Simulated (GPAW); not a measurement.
# MnSb: what the settings do to the optical spectrum

Settings are changed, step by step, from a base run on MnSb. The cell comes from an older database entry, whose edges can differ from later determinations, mostly by under a per cent.

Method: DFT, PBE, plane-wave PAW (GPAW data sets), scalar-relativistic, RPA, optical limit, in GPAW 26.7.0.

Report form: the programs' logs are mostly left out.

The database entry behind the starting cell differs from later determinations by our own check (a about 0.5 % long), so it need not match the best structure at ambient conditions.

## 1. Starting point

It takes space group P6_3/mmc (No. 194, hexagonal). Conventional cell: a = 4.150 Å, b = 4.150 Å, c = 5.780 Å, α = 90.00°, β = 90.00°, γ = 120.00°. Nearest to Sb lie 6 Mn at 2.80 Å. Nearest to Mn lie 6 Sb at 2.80 Å and 2 Mn at 2.89 Å. Farther neighbours are not listed.

Structure file:

```xyz
4
Lattice="4.1500 0.0000 0.0000 -2.0750 3.5940 0.0000 0.0000 0.0000 5.7800" Properties=species:S:1:pos:R:3 pbc="T T T"
Sb    2.0750    1.1980    4.3350
Sb    0.0000    2.3960    1.4450
Mn    0.0000    0.0000    2.8900
Mn    0.0000    0.0000    0.0000
```

## 2. Bands for the response

The response needs many more empty bands than the density does.

This step: DFT, PBE, plane-wave PAW (GPAW data sets), scalar-relativistic, bands at fixed density (GPAW 26.7.0).

Input file nscf.py:

```python
from ase.dft.bandgap import bandgap
from gpaw import GPAW, FermiDirac

calc = GPAW('gs.gpw').fixed_density(kpts={'size': (10, 10, 6), 'gamma': True}, nbands=60, convergence={'bands': 54},
                                    occupations=FermiDirac(0.05), txt='nscf.txt')
print('gap (eV)', bandgap(calc, output=None)[0])
print('direct gap (eV)', bandgap(calc, direct=True, output=None)[0])
calc.write('full.gpw', mode='all')
```

Run with:

```bash
> OMP_NUM_THREADS=1 python nscf.py
```

Wall time 19 min (1 thread of Arm Neoverse V1, shared host); peak memory 0.89 GiB.

## 3. Dielectric function, RPA

Transitions between filled and empty bands, summed over the zone, give the optical response, so mesh, band count and broadening shape it.

The induced potential is part of this response.

This step: DFT, PBE, plane-wave PAW (GPAW data sets), scalar-relativistic, RPA, optical limit (GPAW 26.7.0).

Input file df.py:

```python
from gpaw.response.df import DielectricFunction

df = DielectricFunction('full.gpw', frequencies={'type': 'nonlinear', 'domega0': 0.03, 'omega2': 8},
                        ecut=50,
                        eta=0.2,
                        nbands=54,
                        rate=0.2,
                        txt='df.txt')
for direction in ['x', 'z']:
    df.get_dielectric_function(xc='RPA', direction=direction, filename=f'df_{direction}.csv')
```

Run with:

```bash
> OMP_NUM_THREADS=1 python df.py
```

Elapsed: 4.7 min, on 1 thread; peak memory 0.4 GiB.

Sum at mesh points, not converged in k. Table of Im ε by photon energy; read off at these points:

```tsv
photon energy (eV)	E ∥ x	E ∥ z
1.0	33.8	24.5
1.5	19.2	17.7
2.0	15.0	13.8
2.5	13.4	10.7
3.0	13.1	10.6
3.5	12.0	11.4
4.0	10.2	11.1
4.5	9.30	11.7
5.0	7.05	7.93
5.5	5.30	5.32
6.0	4.28	4.60
6.5	4.15	4.32
7.0	4.51	4.20
7.5	3.90	3.01
8.0	3.51	2.56
8.5	2.60	2.57
9.0	2.10	2.20
9.5	1.95	1.86
10.0	1.61	1.62
10.5	1.38	1.42
11.0	1.17	1.32
11.5	1.00	1.15
12.0	0.919	1.07
12.5	0.897	0.907
13.0	0.811	0.812
13.5	0.699	0.780
14.0	0.583	0.779
14.5	0.568	0.707
```

## 4. Local-field cutoff, 100 eV

Local fields come from the short-wavelength part of the response; the cutoff sets how many plane waves describe it.

Input file df.py:

```python
from gpaw.response.df import DielectricFunction

df = DielectricFunction('full.gpw', frequencies={'type': 'nonlinear', 'domega0': 0.03, 'omega2': 8},
                        ecut=100,
                        eta=0.2,
                        nbands=54,
                        rate=0.2,
                        txt='df.txt')
for direction in ['z']:
    df.get_dielectric_function(xc='RPA', direction=direction, filename=f'df_{direction}.csv')
```

Run with:

```bash
> OMP_NUM_THREADS=1 python df.py
```

Elapsed: 5.5 min, on 1 thread; peak memory 1.4 GiB.

The runs together. Im ε against photon energy; read off at these points:

```tsv
photon energy (eV)	base run	local-field cutoff, 100 eV
1.00	24.5	24.5
1.50	17.7	17.6
2.00	13.8	13.7
2.50	10.7	10.6
3.00	10.6	10.4
3.50	11.4	11.1
4.00	11.1	10.8
4.33	12.1	11.9
4.50	11.7	11.6
5.00	7.93	7.98
5.50	5.32	5.33
6.00	4.60	4.59
6.50	4.32	4.31
7.00	4.20	4.22
7.50	3.01	3.01
8.00	2.56	2.56
8.50	2.57	2.57
9.00	2.20	2.20
9.50	1.86	1.87
10.00	1.62	1.64
10.50	1.42	1.44
11.00	1.32	1.34
11.50	1.15	1.16
12.00	1.07	1.08
12.50	0.907	0.913
13.00	0.812	0.817
13.50	0.780	0.783
14.00	0.779	0.780
14.50	0.707	0.708
```

The Im ε (base run) has a distinct peak at 4.33 eV. 

## 5. One more variant

In this try the input is made faulty on purpose, to show what that does.

Input file df.py:

```python
from gpaw.response.df import DielectricFunction

df = DielectricFunction('full.gpw', frequencies={'type': 'nonlinear', 'domega0': 0.03, 'omega2': 8},
                        ecut=50,
                        eta=0.005,
                        nbands=54,
                        rate=0.2,
                        txt='df.txt')
for direction in ['x']:
    df.get_dielectric_function(xc='RPA', direction=direction, filename=f'df_{direction}.csv')
```

Run with:

```bash
> OMP_NUM_THREADS=1 python df.py
```

The job ended after 5 min (1 thread; peak memory 0.4 GiB).

The run finished. A setting was moved off its sound value on purpose, so it serves as a test and not as the result.

The fault put into the input: a broadening far under the mesh's level spacing.

The cure is to go back to the base run's input.

The Im ε has structure finer than the step of the table below, so its rows give means over 0.5 eV, whole bins alone (the curve runs from 0.619 to 15.0 eV). Peaks (eV: height): this run 0.68: 117, 0.78: 85.2, 1.01: 59.8, 1.73: 30.9.

The runs together. Im ε against photon energy; means over each step:

```tsv
photon energy (eV)	sound run	this run
1.0	34.7	38.9
1.5	19.8	19.6
2.0	15.4	15.5
2.5	13.5	13.8
3.0	13.0	13.8
3.5	11.9	12.6
4.0	10.3	10.4
4.5	9.26	10.2
5.0	7.10	7.08
5.5	5.39	4.88
6.0	4.34	3.97
6.5	4.15	4.06
7.0	4.43	4.81
7.5	3.96	3.80
8.0	3.45	3.72
8.5	2.61	2.47
9.0	2.14	1.95
9.5	1.95	1.98
10.0	1.63	1.54
10.5	1.38	1.33
11.0	1.18	1.12
11.5	1.01	0.908
12.0	0.919	0.855
12.5	0.898	0.890
13.0	0.810	0.787
13.5	0.692	0.670
14.0	0.589	0.514
14.5	0.561	0.554
```

## 6. Carrier damping, 0.01 eV

The carriers' scattering rate is a typed number in the Drude term.

df.py: that of step 5 with these lines changed.

```diff
@@ -4,5 +4,5 @@
                         ecut=50,
-                        eta=0.005,
+                        eta=0.2,
                         nbands=54,
-                        rate=0.2,
+                        rate=0.01,
                         txt='df.txt')
```

Run with:

```bash
> OMP_NUM_THREADS=1 python df.py
```

Run time: 4.8 min. Hardware: 1 thread; peak memory 0.4 GiB.

The runs together. Table of Im ε by photon energy; read off at these points:

```tsv
photon energy (eV)	base run	carrier damping, 0.01 eV
1.0	33.8	27.3
1.5	19.2	17.1
2.0	15.0	14.2
2.5	13.4	13.0
3.0	13.1	12.8
3.5	12.0	11.9
4.0	10.2	10.1
4.5	9.30	9.23
5.0	7.05	6.99
5.5	5.30	5.25
6.0	4.28	4.25
6.5	4.15	4.12
7.0	4.51	4.49
7.5	3.90	3.89
8.0	3.51	3.49
8.5	2.60	2.59
9.0	2.10	2.09
9.5	1.95	1.95
10.0	1.61	1.60
10.5	1.38	1.37
11.0	1.17	1.17
11.5	1.00	1.00
12.0	0.919	0.915
12.5	0.897	0.893
13.0	0.811	0.808
13.5	0.699	0.696
14.0	0.583	0.580
14.5	0.568	0.566
```

## 7. Summary of results

What this shows: The carriers' damping of 0.2 eV is typed, not computed; it shapes the response at the lowest energies. Spin-orbit coupling is left out although heavy atoms are present. The magnetic state comes from one start and need not be the lowest. In this version of GPAW the matrix elements of the optical limit are incomplete, which can lower ε − 1 by up to a tenth where first-row anions or d states rule, and shift it by more in d metals. GPAW's carrier term has the form −ωp²/(ω + i·rate)², which damps like twice the rate and fails at low energy, so the curves leave the lowest energies out. In the base run the sum runs over mesh points 0.18 Å⁻¹ apart with no interpolation, so peaks are partly noise of the mesh, and the Drude plasma energy, a sum over the Fermi surface, isn't converged.

[Machine, clock and banner lines and Python warnings are left out of the logs.]

[Logs are printed without paths, hosts, clocks, repeated set-up lines and the standing remarks that a program may print on its own settings, such as how far it seeks lower states.]

[Hosts, paths, dates, database ids (printed as entryN), source tags and the programs' standing remarks are cut or masked in the printed files.]
